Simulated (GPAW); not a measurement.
# Energy-loss spectra of AlNi at finite momentum

Aim: the loss function of AlNi against energy and momentum transfer, as electron energy-loss or inelastic X-ray scattering sees it. The cell comes from an older database entry, whose edges can differ from later determinations, mostly by under a per cent.

Main program and level: GPAW 26.7.0; DFT, PBE, plane-wave PAW (GPAW data sets), scalar-relativistic, RPA, finite momentum transfer.

The database entry behind the starting cell differs from later determinations by our own check (about 0.2 % short), so it need not match the best structure at ambient conditions.

### 1. Set-up

It takes space group Pm-3m (No. 221, cubic). Conventional cell: a = 2.881 Å, b = 2.881 Å, c = 2.881 Å, α = 90.00°, β = 90.00°, γ = 90.00°. Ni has 8 Al at 2.50 Å nearest. Nearest to Al lie 8 Ni at 2.50 Å. Farther neighbours are not listed.

As a file:

```cif
data_structure
_symmetry_space_group_name_H-M 'Pm-3m'
_symmetry_Int_Tables_number 221
_cell_length_a 2.8810
_cell_length_b 2.8810
_cell_length_c 2.8810
_cell_angle_alpha 90.000
_cell_angle_beta 90.000
_cell_angle_gamma 90.000
_cell_volume 23.91
loop_
_atom_site_label
_atom_site_type_symbol
_atom_site_symmetry_multiplicity
_atom_site_Wyckoff_symbol
_atom_site_fract_x
_atom_site_fract_y
_atom_site_fract_z
_atom_site_occupancy
Ni1 Ni 1 b 0.50000 0.50000 0.50000 1
Al1 Al 1 a 0.00000 0.00000 0.00000 1
```

### 2. Ground state

The self-consistent density comes first; it also tells whether there is a gap, which decides the occupations and the need for a Drude term.

This step: DFT, PBE, plane-wave PAW (GPAW data sets), scalar-relativistic, ground state (GPAW 26.7.0).

gs.py reads:

```python
from ase import Atoms
from ase.dft.bandgap import bandgap
from gpaw import GPAW, PW, FermiDirac

atoms = Atoms(['Ni', 'Al'],
              cell=[[2.881000000000, 0.000000000000, 0.000000000000],
                    [0.000000000000, 2.881000000000, 0.000000000000],
                    [0.000000000000, 0.000000000000, 2.881000000000]],
              scaled_positions=[[0.500000000000, 0.500000000000, 0.500000000000],
                                [0.000000000000, 0.000000000000, 0.000000000000]],
              pbc=[True, True, True])
atoms.calc = GPAW(mode=PW(500), xc='PBE', kpts={'size': (8, 8, 8), 'gamma': True},
                  occupations=FermiDirac(0.05), maxiter=150, txt='gs.txt')
print('energy (eV)', atoms.get_potential_energy())
print('Fermi level (eV)', atoms.calc.get_fermi_level())
print('valence electrons', atoms.calc.get_number_of_electrons())
print('gap (eV)', bandgap(atoms.calc, output=None)[0])
print('direct gap (eV)', bandgap(atoms.calc, direct=True, output=None)[0])
atoms.calc.write('gs.gpw')
```

Command:

```
$ OMP_NUM_THREADS=1 python gs.py
```

Numbers of over 12 decimals in the logs are rounded to 6 here.

What it wrote:

```text
__  _  _
 | _ |_)|_||  |
 |__||  | ||/\| - 26.7.0

Versions:
  Python: 3.12.14
  ASE:    3.29.0
  Numpy:  2.5.5
  Scipy:  1.18.1
  Libxc:  7.0.0

Input parameters:
  mode=PW(ecut=500.0),
  kpts=MonkhorstPack(size=(8, 8, 8), gamma=True),
  maxiter=150,
  occupations=Occupations(name='fermi-dirac', width=0.05, fixmagmom=False),
  xc=XC(name='PBE')

Diagonalizing LCAO Hamiltonian
Converting LCAO to pw mode
   .------.
[...]
| band index |      eig [eV] | occ [0-2] |
|          0 |       -54.686 |     2.000 |
|          1 |       -54.686 |     2.000 |
|          2 |       -54.686 |     2.000 |
[...]
|         14 |        22.735 |     0.000 |
|         15 |        29.988 |     0.000 |

No gap
No difference between direct/indirect transitions

--- standard output ---
energy (eV) -12.319681
Fermi level (eV) 8.992779
valence electrons 19.0
gap (eV) 0.0
direct gap (eV) 0.0
[key lines of the parts left out:]
Converged in 9 steps
Free energy:     -12.324659
dipole moment: (-4.918676, -4.918676, -4.918676)  # |e|*Ang
```

It took 7.1 s on 1 thread of Arm Neoverse V1, shared host; peak memory 0.13 GiB.

This run has no spin polarisation, although Ni can carry a moment.

Numbers from this step:

| Property | Result |
| --- | --- |
| energy | -12.32 eV |
| Fermi energy | 8.993 eV |
| electrons | 19 |

There are states at the Fermi level within the smearing, so the occupations stay smeared.

### 3. Bands for the response

At the fixed density, many empty bands are solved on the mesh of the response, since the spectrum sums over them.

This step: DFT, PBE, plane-wave PAW (GPAW data sets), scalar-relativistic, bands at fixed density (GPAW 26.7.0).

nscf.py reads:

```python
from ase.dft.bandgap import bandgap
from gpaw import GPAW, FermiDirac

calc = GPAW('gs.gpw').fixed_density(kpts={'size': (15, 15, 15), 'gamma': True}, nbands=37, convergence={'bands': 31},
                                    occupations=FermiDirac(0.05), txt='nscf.txt')
print('gap (eV)', bandgap(calc, output=None)[0])
print('direct gap (eV)', bandgap(calc, direct=True, output=None)[0])
print('top band over the Fermi level (eV)', min(calc.get_eigenvalues(kpt=k)[30] for k in range(len(calc.get_ibz_k_points()))) - calc.get_fermi_level())
calc.write('full.gpw', mode='all')
```

Command:

```
$ OMP_NUM_THREADS=1 python nscf.py
```

What it wrote:

```text
Diagonalizing LCAO Hamiltonian
Converting LCAO to pw mode
convergence criteria:
- Maximum integral of absolute [eigenst]ate change: 4e-08 eV^2 / valence electron
maximum number of iterations: 150

SCF iterations
|iter     |      energy | eigst |  dens |
|iter:   1||             | +3.23 |       |
|iter:   2||             | +1.57 |       |
|iter:   3||             | +0.12 |       |
[...]
|iter:   9||             | -6.53 |       |
|iter:  10||             | -7.34 |       |
|iter:  11||             | -7.99c|       |
SCF steps: 11
  __  _  _
 | _ |_)|_||  |
 |__||  | ||/\| - 26.7.0

Versions:
  Python: 3.12.14
  ASE:    3.29.0
  Numpy:  2.5.5
  Scipy:  1.18.1
  Libxc:  7.0.0

Input parameters:
  mode=PW(ecut=500.0),
  convergence={'bands': 31},
  gpts=array([15, 15, 15]),
  kpts=MonkhorstPack(size=(15, 15, 15), gamma=True),
  maxiter=150,
  nbands=37,
  occupations=Occupations(name='fermi-dirac', width=0.05, fixmagmom=False),
  parallel={},
  xc=XC(name='PBE')

--- standard output ---
gap (eV) 0.0
direct gap (eV) 0.0
top band over the Fermi level (eV) 38.558338
```

The job ended after 46 s (1 thread; peak memory 0.19 GiB).

### 4. Loss at finite momentum

At finite momentum transfer the loss function −Im 1/ε shows plasmons and single-particle transitions.

This step: DFT, PBE, plane-wave PAW (GPAW data sets), scalar-relativistic, RPA, finite momentum transfer (GPAW 26.7.0).

eels.py reads:

```python
import numpy as np
from gpaw.response.df import DielectricFunction

df = DielectricFunction('full.gpw', frequencies={'type': 'nonlinear', 'domega0': 0.03, 'omega2': 8},
                        ecut=50,
                        eta=0.15,
                        nbands=31,
                        txt='df.txt')
for i, q_c in enumerate([[0.0666666667, 0.0000000000, 0.0000000000], [0.1333333333, 0.0000000000, 0.0000000000], [0.2000000000, 0.0000000000, 0.0000000000], [0.2666666667, 0.0000000000, 0.0000000000], [0.3333333333, 0.0000000000, 0.0000000000], [0.4000000000, 0.0000000000, 0.0000000000]]):
    df.get_eels_spectrum(xc='RPA', q_c=np.array(q_c), filename=f'eels_{i}.csv')
```

Command:

```
$ OMP_NUM_THREADS=1 python eels.py
```

What it wrote:

```text
Using integrator: PointIntegrator
NonLinearFrequencyDescriptor(from 0.000 to 110.490 eV, 549 points)
Nonperiodic BCs:  [False False False]
Using integrator: PointIntegrator
NonLinearFrequencyDescriptor(from 0.000 to 110.490 eV, 549 points)
Nonperiodic BCs:  [False False False]
Using integrator: PointIntegrator

Calculating chi0 body with:
    Ground state adapter containing:
    Number of spins: 1
    Number of kpoints: 3375
    Number of irreducible kpoints: 120
    Number of completely occupied states: 8
    Number of partially occupied states: 10

    Linear response parametrization:
    q_c: [0.0666666667, 0.0, 0.0]
    Number of frequency points: 549
    Planewave cutoff: 50.0
    Number of bands: 31
    Number of planewaves: 19
    Broadening (eta): 0.15

Integrating chi0 body.

Symmetries of q_c:
    Direct symmetries (Uq -> q): 8
    Indirect symmetries (TUq -> q): 0
In total 8 allowed symmetries.

540 groups of equivalent kpoints. 84.0% reduction.

Integral kind: spectral function
```

It took 58 s on 1 thread; peak memory 0.22 GiB.

Read-outs, printed or worked out from the files:

- centre of weight of the strongest loss peak in the window: 20.43 eV

The momentum lies along (1.00, 0.00, 0.00); sum at mesh points, not converged in k. The loss function −Im 1/ε(q,E) by energy loss; read off at these points:

```csv
energy loss (eV),q = 0.15 Å⁻¹,q = 0.29 Å⁻¹,q = 0.44 Å⁻¹,q = 0.58 Å⁻¹,q = 0.73 Å⁻¹,q = 0.87 Å⁻¹
0.0,0,0,0,0,0,0
2.0,0.0934,0.0654,0.0361,0.0278,0.0224,0.0180
4.0,0.112,0.106,0.0917,0.0771,0.0756,0.0774
6.0,0.104,0.0849,0.0920,0.112,0.104,0.0984
8.0,0.149,0.148,0.124,0.115,0.129,0.127
10.0,0.222,0.213,0.198,0.174,0.165,0.168
12.0,0.330,0.323,0.305,0.288,0.279,0.235
14.0,0.662,0.618,0.609,0.577,0.544,0.473
16.0,1.13,1.11,1.05,1.01,0.942,0.875
18.0,1.77,1.71,1.66,1.59,1.47,1.30
20.0,2.21,2.16,2.05,1.96,1.91,1.74
21.0,2.33,2.29,2.26,2.08,1.92,1.73
21.1,2.32,2.27,2.22,2.10,1.94,1.73
22.0,2.03,2.05,1.97,1.94,1.80,1.62
24.0,1.39,1.34,1.34,1.40,1.45,1.53
26.0,0.791,0.778,0.765,0.835,0.848,0.916
28.0,0.572,0.599,0.613,0.649,0.682,0.723
30.0,0.432,0.448,0.457,0.473,0.494,0.504
32.0,0.389,0.390,0.409,0.410,0.418,0.453
34.0,0.345,0.328,0.337,0.362,0.378,0.395
36.0,0.282,0.292,0.305,0.317,0.329,0.342
```

The loss function −Im 1/ε(q,E) (q = 0.15 Å⁻¹) has its highest peak at 21.0 eV.

### 5. Outcome

* centre of weight of the strongest loss peak in the window (loss at finite momentum, q = 0.14 per Å): 20.4 eV

**Reading.** At q = 0.15 Å⁻¹ the loss function has distinct maxima near 19.7 eV, 21.0 eV and 29.0 eV. Loss at finite momentum: the centre of weight of the main loss peak, taken over the points above half height, moves from 20.4 eV at q = 0.15 Å⁻¹ to 21.0 eV at 0.73 Å⁻¹. Heights and fine structure depend on the k-mesh and the broadening typed. The window ends at 36 eV, and stronger loss can lie above it. 

[Machine, clock and banner lines and Python warnings are left out of the logs.]

[Logs are printed without paths, hosts, clocks, repeated set-up lines and the standing remarks that a program may print on its own settings, such as how far it seeks lower states.]

[Hosts, paths, dates, database ids (printed as entryN), source tags and the programs' standing remarks are cut or masked in the printed files.]
